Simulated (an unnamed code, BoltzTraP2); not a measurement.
**ZnCdTe2: band edges, effective masses and transport**

Wanted: the gap, valleys, effective masses and constant-relaxation-time transport of ZnCdTe2.

Method: DFT PBEsol, scalar-relativistic, plane waves, PAW, in the unnamed code.

This is a report of a sequence of runs, with most program output left out.

### Step 1. The structure

The structure is trigonal, space group R3m (No. 160). The conventional cell has a = 4.533 Å, b = 4.533 Å, c = 22.200 Å, α = 90.00°, β = 90.00°, γ = 120.00°. Zn has 4 Te at 2.67 to 2.74 Å nearest. Nearest to Cd lie 4 Te at 2.82 to 2.87 Å. Te has 3 Zn at 2.74 Å and 1 Cd at 2.87 Å nearest. Nearest to Te lie 1 Zn at 2.67 Å and 3 Cd at 2.82 Å. Farther neighbours and most contacts between anions are not listed.

### Step 2. A first look on a coarse mesh

A cheap first run: it tells metal from semiconductor and sets the mesh and the occupations of what follows.

input.yaml reads:

```yaml
crystal:
  lattice:
    - [2.266627, 1.308638, 7.399905]
    - [-2.266627, 1.308638, 7.399905]
    - [0.0, -2.617276, 7.399905]
  atoms:
    - { symbol: Zn, position: [0.499793, 0.499793, 0.499793] }
    - { symbol: Cd, position: [0.000606, 0.000606, 0.000606] }
    - { symbol: Te, position: [0.12967, 0.12967, 0.12967] }
    - { symbol: Te, position: [0.619931, 0.619931, 0.619931] }
kpoints:
  mp_grid: { grid: [6, 6, 6] }
hamiltonian:
  xc: pbesol
scf:
  occupations: { method: gaussian, width: 0.1 }
output:
  forces: true
  stress: true
  eigenvalues: true
```

Run with:

```sh
$ dft run input.yaml --threads 2 --pin off --max-ram 5120MiB --backend cpu --events-out ev --progress --plain --runs-dir out
```

Run time: 5.2 s. Hardware: 2 threads of Intel Xeon Platinum 8375C at 2.90GHz (Ice Lake), shared host; peak memory 0.49 GiB; 10 s of CPU time.

This step gave:

```
free energy                         : -25269.4229 eV
pressure                            : -2.363 GPa
energy per atom                     : -6317.3557 eV
volume per atom                     : 32.92 Å³
VBM k                               : 0, 0, 0
CBM k                               : 0, 0, 0
gap on the ground-state mesh        : 0.5541 eV
direct gap on the ground-state mesh : 0.5541 eV
```

The cell starts stretched (-2.4 GPa), and the mesh shows a gap of 0.55 eV.

### Step 3. Relaxation

Band edges move by tens of meV for each per cent of volume, so cell and ions are relaxed before anything is read from the bands.

input.yaml, the sections that differ from step 2:

```yaml
kpoints:
  mp_grid: { grid: [9, 9, 9] }
scf:
  occupations: { method: gaussian, width: 0.02 }
output:
  forces: true
  stress: true
  eigenvalues: true
  write_density: true
  write_potential: true
  elf: true
  volumetric_format: npy
relax:
  adjacent_minimum: "off"
  f_tol: 0.005
  max_steps: 80
  cell: { stress_tol: 0.05 }
# crystal, hamiltonian: as in step 2
```

Elapsed: 98 s, on 2 threads; peak memory 0.69 GiB; 3.2 min of CPU time.

Relaxation path:

```csv
step,energy less that of the first step (eV),largest force component (eV/Å),pressure (GPa),volume (Å³)
1,0.0000,0.0445,-2.37,131.70
2,-0.0481,0.1913,1.37,120.46
3,-0.0637,0.0671,-0.13,124.15
4,-0.0644,0.0082,0.00,123.83
5,-0.0644,0.0008,0.00,123.83
6*,-0.0627,0.0008,0.00,123.83
```

Relaxation steps marked * repeat the geometry before them on a plane-wave basis chosen anew for their cell, so energy and pressure can jump there.

Forces are held to the 6 operations that the run works with; a distortion that breaks them can't arise in this run.

```csv
"conventional cell, symmetrised",before,after,change
a (Å),4.533,4.430,-2.3 %
b (Å),4.533,4.430,-2.3 %
c (Å),22.200,21.857,-1.5 %
volume (Å³/atom),32.92,30.96,-6.0 %
```

The atoms that moved most (Å, as changes of fractional coordinates times the final cell):

```csv
atom,dx,dy,dz,length
Cd2,0.000,0.000,0.022,0.022
Te4,0.000,0.000,-0.010,0.010
Zn1,0.000,0.000,-0.010,0.010
```

The relaxed structure:

```cif
data_structure
_symmetry_space_group_name_H-M 'P 1'
_symmetry_Int_Tables_number 1
_cell_length_a 7.7216
_cell_length_b 7.7216
_cell_length_c 7.7216
_cell_angle_alpha 33.340
_cell_angle_beta 33.340
_cell_angle_gamma 33.340
_cell_volume 123.83
loop_
_atom_site_label
_atom_site_type_symbol
_atom_site_fract_x
_atom_site_fract_y
_atom_site_fract_z
_atom_site_occupancy
Zn1 Zn 0.49934 0.49934 0.49934 1
Cd2 Cd 0.00162 0.00162 0.00162 1
Te3 Te 0.12958 0.12958 0.12958 1
Te4 Te 0.61946 0.61946 0.61946 1
```

Numbers from this step:

```yaml
free_energy: -25269.4927 eV
pressure: -0.001172 GPa
energy_per_atom: -6317.3732 eV
volume_per_atom: 30.96 Å³
gap_on_the_ground_state_mesh: 0.7134 eV
direct_gap_on_the_ground_state_mesh: 0.7134 eV
```

ELF in the ac plane of the conventional cell at fractional y = 0.000, with atoms of Zn and Cd and Te within 0.2 Å of it. It is the smooth field of the valence electrons, not physical close to the nuclei.

Ten even steps from '0' (0.01) to '9' (0.64), each cell a mean:
```
87432222222358
66653100025666
34798521379853
24799532479853
77753222234677
00012455531000
00147999985200
00135666664210
00012222221100
00012344321000
22247888885322
01236999985310
11233333333321
78874100136888
12689521379741
45897422358964
66542222223456
00012344421000
00136899985200
00147899985300
00012344432100
00012445432100
22247999985322
97534789863369
```
Columns run along a (4.4 Å), rows up along c (21.9 Å), edges of the conventional cell, whose origin can differ from the input's. Atoms in or near the plane, at fractional coordinates: Zn at (0.00, 0.50), Cd at (0.00, 0.00), Te at (0.00, 0.87), Te at (0.00, 0.38).

Electrostatic potential energy in the ac plane of the conventional cell at fractional y = 0.000, with atoms of Zn and Cd and Te within 0.2 Å of it. With pseudopotentials it is smooth inside the atoms' cores, unlike the true potential.

Values in eV, 24 rows by 14 columns, each cell a mean:
```
-16 -14  -8   3   9  11  11  11  11  10   7  -2 -12 -15
  0   3   7   9  11  11  12  12  12  11  10   8   5   1
  5   2  -8  -1   8  10  11  11  11   9   5  -7  -3   4
  6   3  -7  -1   7   9   9   9   9   8   4  -7  -2   5
  4   5   8  10  10  10   9   9  10  10  10   9   7   4
 12  12  12  12  11  11  10  10  10  11  11  12  12  12
 12  12  12  11  10   8   7   6   7   9  10  11  12  12
 12  12  11  11   9   7   6   5   6   8  10  11  12  12
 12  12  11  11  10   9   8   8   9  10  11  11  12  12
 12  12  12  11  11  11  10  10  11  11  11  11  12  12
  5   7   9  10  10   9   7   7   8   9  10  10   8   6
-17 -16  -9   4   8   8   7   7   8   8   7  -2 -14 -17
-14 -12  -5   6  10  11  11  11  11  10   8   2 -10 -14
 -2  -1   4   8  10  11  12  12  12  11  10   7   1  -2
 11   7  -7  -3   7  10  11  11  11   9   4 -10   1  10
  1  -1  -5   2   8   9   8   8   8   8   6  -3  -4   0
  8   9  10  10  10   9   8   8   9  10  10  10   9   9
 12  12  12  11  11  11  10  10  11  11  11  12  12  12
 12  12  11  11  10   8   7   7   8   9  10  11  12  12
 12  12  11  10   9   7   6   5   6   8  10  11  11  12
 12  12  12  11  11  10   9   9   9  10  11  11  12  12
 12  12  12  12  11  11  10  10  10  11  11  12  12  12
  5   6   8  10   9   8   7   7   7   9  10   9   7   5
-17 -16 -10   2   8   9   8   8   9   8   6  -4 -14 -16
```
Columns run along a (4.4 Å; values clipped at the 3rd and 97th percentile), rows up along c (21.9 Å), edges of the conventional cell, whose origin can differ from the input's. Atoms in or near the plane, at fractional coordinates: Zn at (0.00, 0.50), Cd at (0.00, 0.00), Te at (0.00, 0.87), Te at (0.00, 0.38).

Valence density in the ac plane of the conventional cell at fractional y = 0.000, with atoms of Zn and Cd and Te within 0.2 Å of it. It is the smooth field of the valence electrons, not physical close to the nuclei.

Values in e/Å³, 24 rows by 14 columns, each cell a mean:
```
11  6  2  0  0  0  0  0  0  0  0  1  3  9
 0  0  0  0  0  0  0  0  0  0  0  0  0  0
 8  4  1  0  0  0  0  0  0  0  0  1  2  6
 8  5  1  0  0  0  0  0  0  0  0  1  3  7
 0  0  0  0  0  0  0  0  0  0  0  0  0  0
 0  0  0  0  0  0  0  0  0  0  0  0  0  0
 0  0  0  0  0  0  0  0  0  0  0  0  0  0
 0  0  0  0  0  0  0  0  0  0  0  0  0  0
 0  0  0  0  0  0  0  0  0  0  0  0  0  0
 0  0  0  0  0  0  0  0  0  0  0  0  0  0
 0  0  0  0  0  0  0  0  0  0  0  0  0  0
16  5  1  0  0  0  0  0  0  0  0  0  2 11
 8  3  1  0  0  0  0  0  0  0  0  0  1  5
 1  0  0  0  0  0  0  0  0  0  0  0  0  1
11  6  2  0  0  0  0  0  0  0  0  1  3  9
 5  3  1  0  0  0  0  0  0  0  0  1  1  4
 0  0  0  0  0  0  0  0  0  0  0  0  0  0
 0  0  0  0  0  0  0  0  0  0  0  0  0  0
 0  0  0  0  0  0  0  0  0  0  0  0  0  0
 0  0  0  0  0  0  0  0  0  0  0  0  0  0
 0  0  0  0  0  0  0  0  0  0  0  0  0  0
 0  0  0  0  0  0  0  0  0  0  0  0  0  0
 0  0  0  0  0  0  0  0  0  0  0  0  0  0
13  7  2  0  0  0  0  0  0  0  0  1  4 11
```
Columns run along a (4.4 Å), rows up along c (21.9 Å), edges of the conventional cell, whose origin can differ from the input's. Atoms in or near the plane, at fractional coordinates: Zn at (0.00, 0.50), Cd at (0.00, 0.00), Te at (0.00, 0.87), Te at (0.00, 0.38).

### Step 4. Tighter thresholds

The runs that follow take small differences, which need a base closer to rest than an ordinary relaxation gives.

input.yaml reads:

```yaml
crystal:
  lattice:
    - [2.2150153089, 1.2788396848, 7.2857181582]
    - [-2.2150153089, 1.2788396848, 7.2857181582]
    - [0.0, -2.5576793697, 7.2857181582]
  atoms:
    - { symbol: Zn, position: [0.4993356846, 0.4993356846, 0.4993356846] }
    - { symbol: Cd, position: [0.0016246891, 0.0016246891, 0.0016246891] }
    - { symbol: Te, position: [0.1295802791, 0.1295802791, 0.1295802791] }
    - { symbol: Te, position: [0.6194593472, 0.6194593472, 0.6194593472] }
kpoints:
  mp_grid: { grid: [9, 9, 9] }
hamiltonian:
  xc: pbesol
scf:
  occupations: { method: fixed }
output:
  forces: true
  stress: true
  eigenvalues: true
relax:
  adjacent_minimum: "off"
  f_tol: 0.001
  max_steps: 60
  cell: { stress_tol: 0.01 }
```

Run time: 31 s. Hardware: 2 threads; peak memory 0.64 GiB.

Little changed from the start: no atom moved by 0.005 Å and no cell edge by 0.1 %.

This step gave:

```
pressure : -0.001171 GPa
```

### Step 5. Band mesh and path

Transport needs the bands over the whole zone. They are solved at fixed density on 18×18×18 points, with empty bands.

input.yaml, the sections that differ from step 4:

```yaml
kpoints:
  mp_grid: { grid: [9, 9, 9] }
  band_path:
    path:
      - [[0.0, 0.0, 0.0], [-0.5, -0.5, -0.5], [-0.5, -0.18720647, -0.81279353]]
      - [[-0.18720647, 0.18720647, -0.5], [0.0, 0.0, -0.5], [0.0, 0.0, 0.0], [0.0, 0.34360323, -0.34360323]]
      - [[-0.34360323, 0.0, -0.65639677], [-0.5, 0.0, -0.5], [0.0, 0.0, 0.0]]
    npoints: 8
scf:
  occupations: { method: gaussian, width: 0.01 }
  n_extra_bands: 10
output:
  eigenvalues: true
  boltztrap: { nscf_kmesh: [18, 18, 18] }
checkpoint:
  read: start.run
  write: ck
  compress: false
  write_wavefunctions: false
  write_every: 100000
# crystal, hamiltonian: as in step 4
# relax: removed
```

The job ended after 81 s (2 threads; peak memory 1.5 GiB).

Numbers from this step:

```
free energy : -25269.4928 eV
```

Electronic bands along the path, in eV, zero at the Fermi level of the run; v1 is the highest filled band, c1 the lowest empty one:

```csv
point,v4,v3,v2,v1,c1,c2,c3,c4
Γ,-1.33,-0.52,-0.36,-0.36,0.36,1.44,3.99,3.99
halfway,-1.25,-1.25,-0.49,-0.49,0.99,1.77,4.00,4.17
T,-1.13,-1.13,-0.66,-0.66,1.14,2.04,4.36,4.36
halfway,-2.37,-2.21,-1.64,-1.41,2.48,2.91,3.26,3.82
H2,-3.31,-3.02,-2.05,-1.96,2.52,2.65,4.39,4.73
jump to H0,-3.31,-3.02,-2.05,-1.96,2.52,2.65,4.39,4.73
halfway,-3.18,-3.00,-2.25,-1.98,3.21,3.36,4.04,4.36
L,-2.83,-2.74,-2.16,-1.69,2.06,2.78,3.98,4.24
halfway,-2.81,-1.80,-1.21,-1.10,2.08,2.69,3.45,4.65
Γ,-1.33,-0.52,-0.36,-0.36,0.36,1.44,3.99,3.99
halfway,-3.05,-2.32,-1.83,-0.83,2.32,3.33,4.06,4.27
S0,-3.41,-2.97,-2.13,-1.94,2.37,3.18,4.01,4.72
jump to S2,-3.41,-2.97,-2.13,-1.94,2.37,3.18,4.01,4.72
halfway,-2.99,-2.35,-2.02,-1.52,2.02,2.14,2.99,4.18
F,-2.50,-2.48,-1.31,-1.20,1.23,1.92,2.01,4.63
halfway,-2.69,-1.99,-0.93,-0.82,1.49,2.44,4.08,4.63
Γ,-1.33,-0.52,-0.36,-0.36,0.36,1.44,3.99,3.99
```

On this path the gap is direct, 0.71 eV, with the valence top at Γ and the conduction bottom at Γ.

### Step 6. Curvature at the band edges

Central differences along 13 directions give the curvature at each extremum. Two step lengths are used, which the caption names.

input.yaml, the sections that differ from step 5:

```yaml
kpoints:
  mp_grid: { grid: [9, 9, 9] }
output:
  eigenvalues: true
  eigenstates:
    kpoints:
      - [0.0, 0.0, 0.0]
      - [0.002820245, -0.002820245, 0.0]
      - [0.001628269, 0.001628269, -0.003256539]
      - [0.009276464, 0.009276464, 0.009276464]
      - [0.003145575, -0.000842854, -0.00230272]
      - [0.000842854, -0.003145575, 0.00230272]
      - [0.008553665, 0.004565237, 0.006559451]
      - [-0.004565237, -0.008553665, -0.006559451]
      [... 151 more points cut here ...]
# crystal, hamiltonian, scf, checkpoint: as in step 5
```

The job ended after 31 s (2 threads; peak memory 0.71 GiB).

Numbers from this step:

| Property | Result |
| --- | --- |
| gap | 0.7134 eV |
| least direct gap at the extrema | 0.7134 eV |

Principal masses from central differences at 0.008 and 0.03 1/Å; none where several bands meet, where no mass tensor could be fitted or where the gap at the point is too small for a parabola. Band extrema:

```csv
band,point,k1,k2,k3,valleys in the zone,degeneracy,E - E_VBM (eV),direct gap there (eV),m1 (m_e),m2 (m_e),m3 (m_e),DOS mass of one valley (m_e),conductivity mass (m_e),non-parabolicity (1/eV)
conduction,Γ,0,0,0,1,1,0.7134,0.7134,0.064,0.064,0.0781,0.0684,0.0681,1.4
conduction,F,0,-0.5,-0.5,3,1,1.588,2.428,0.144,0.161,2.64,0.393,0.221,-
valence,Γ,0,0,0,1,2,0,0.7134,-,-,-,-,-,-
```

Cartesian directions of the cell. Directional masses, by row:

```csv
band,point,branch from the edge,offset from the edge (eV),m along 100 (m_e),m along 010 (m_e),m along 001 (m_e),m along 110 (m_e),m along 101 (m_e),m along 011 (m_e),m along 111 (m_e)
conduction,Γ,1,0,0.064,0.064,0.0781,0.064,0.0703,0.0703,0.0681
conduction,F,1,0,0.409,0.183,0.177,0.741,0.18,0.156,0.23
valence,Γ,1,0,0.693,0.691,1.14,0.692,0.917,2.34,0.579
valence,Γ,2,0,0.06,0.06,1.14,0.06,0.114,0.106,0.0919
```

Band alignment, in eV, zero at the valence-band maximum:

```csv
,energy (eV)
conduction Γ,0.71
conduction F,1.59
valence Γ,0.00
valence Γ,0.00
```

The refined gap is 0.713 eV, within a few meV of the value on the ground-state mesh. Spin–orbit coupling is left out, and with these heavy atoms it can move the edges and change the masses.

[end of part 1 of 2]

[Launcher and loader lines and one remark on files are left out of these logs.]

[Logs are printed without paths, hosts, clocks, repeated set-up lines and the standing remarks that a program may print on its own settings, such as how far it seeks lower states.]

[Hosts, paths, dates, database ids (printed as entryN), source tags and the programs' standing remarks are cut or masked in the printed files.]
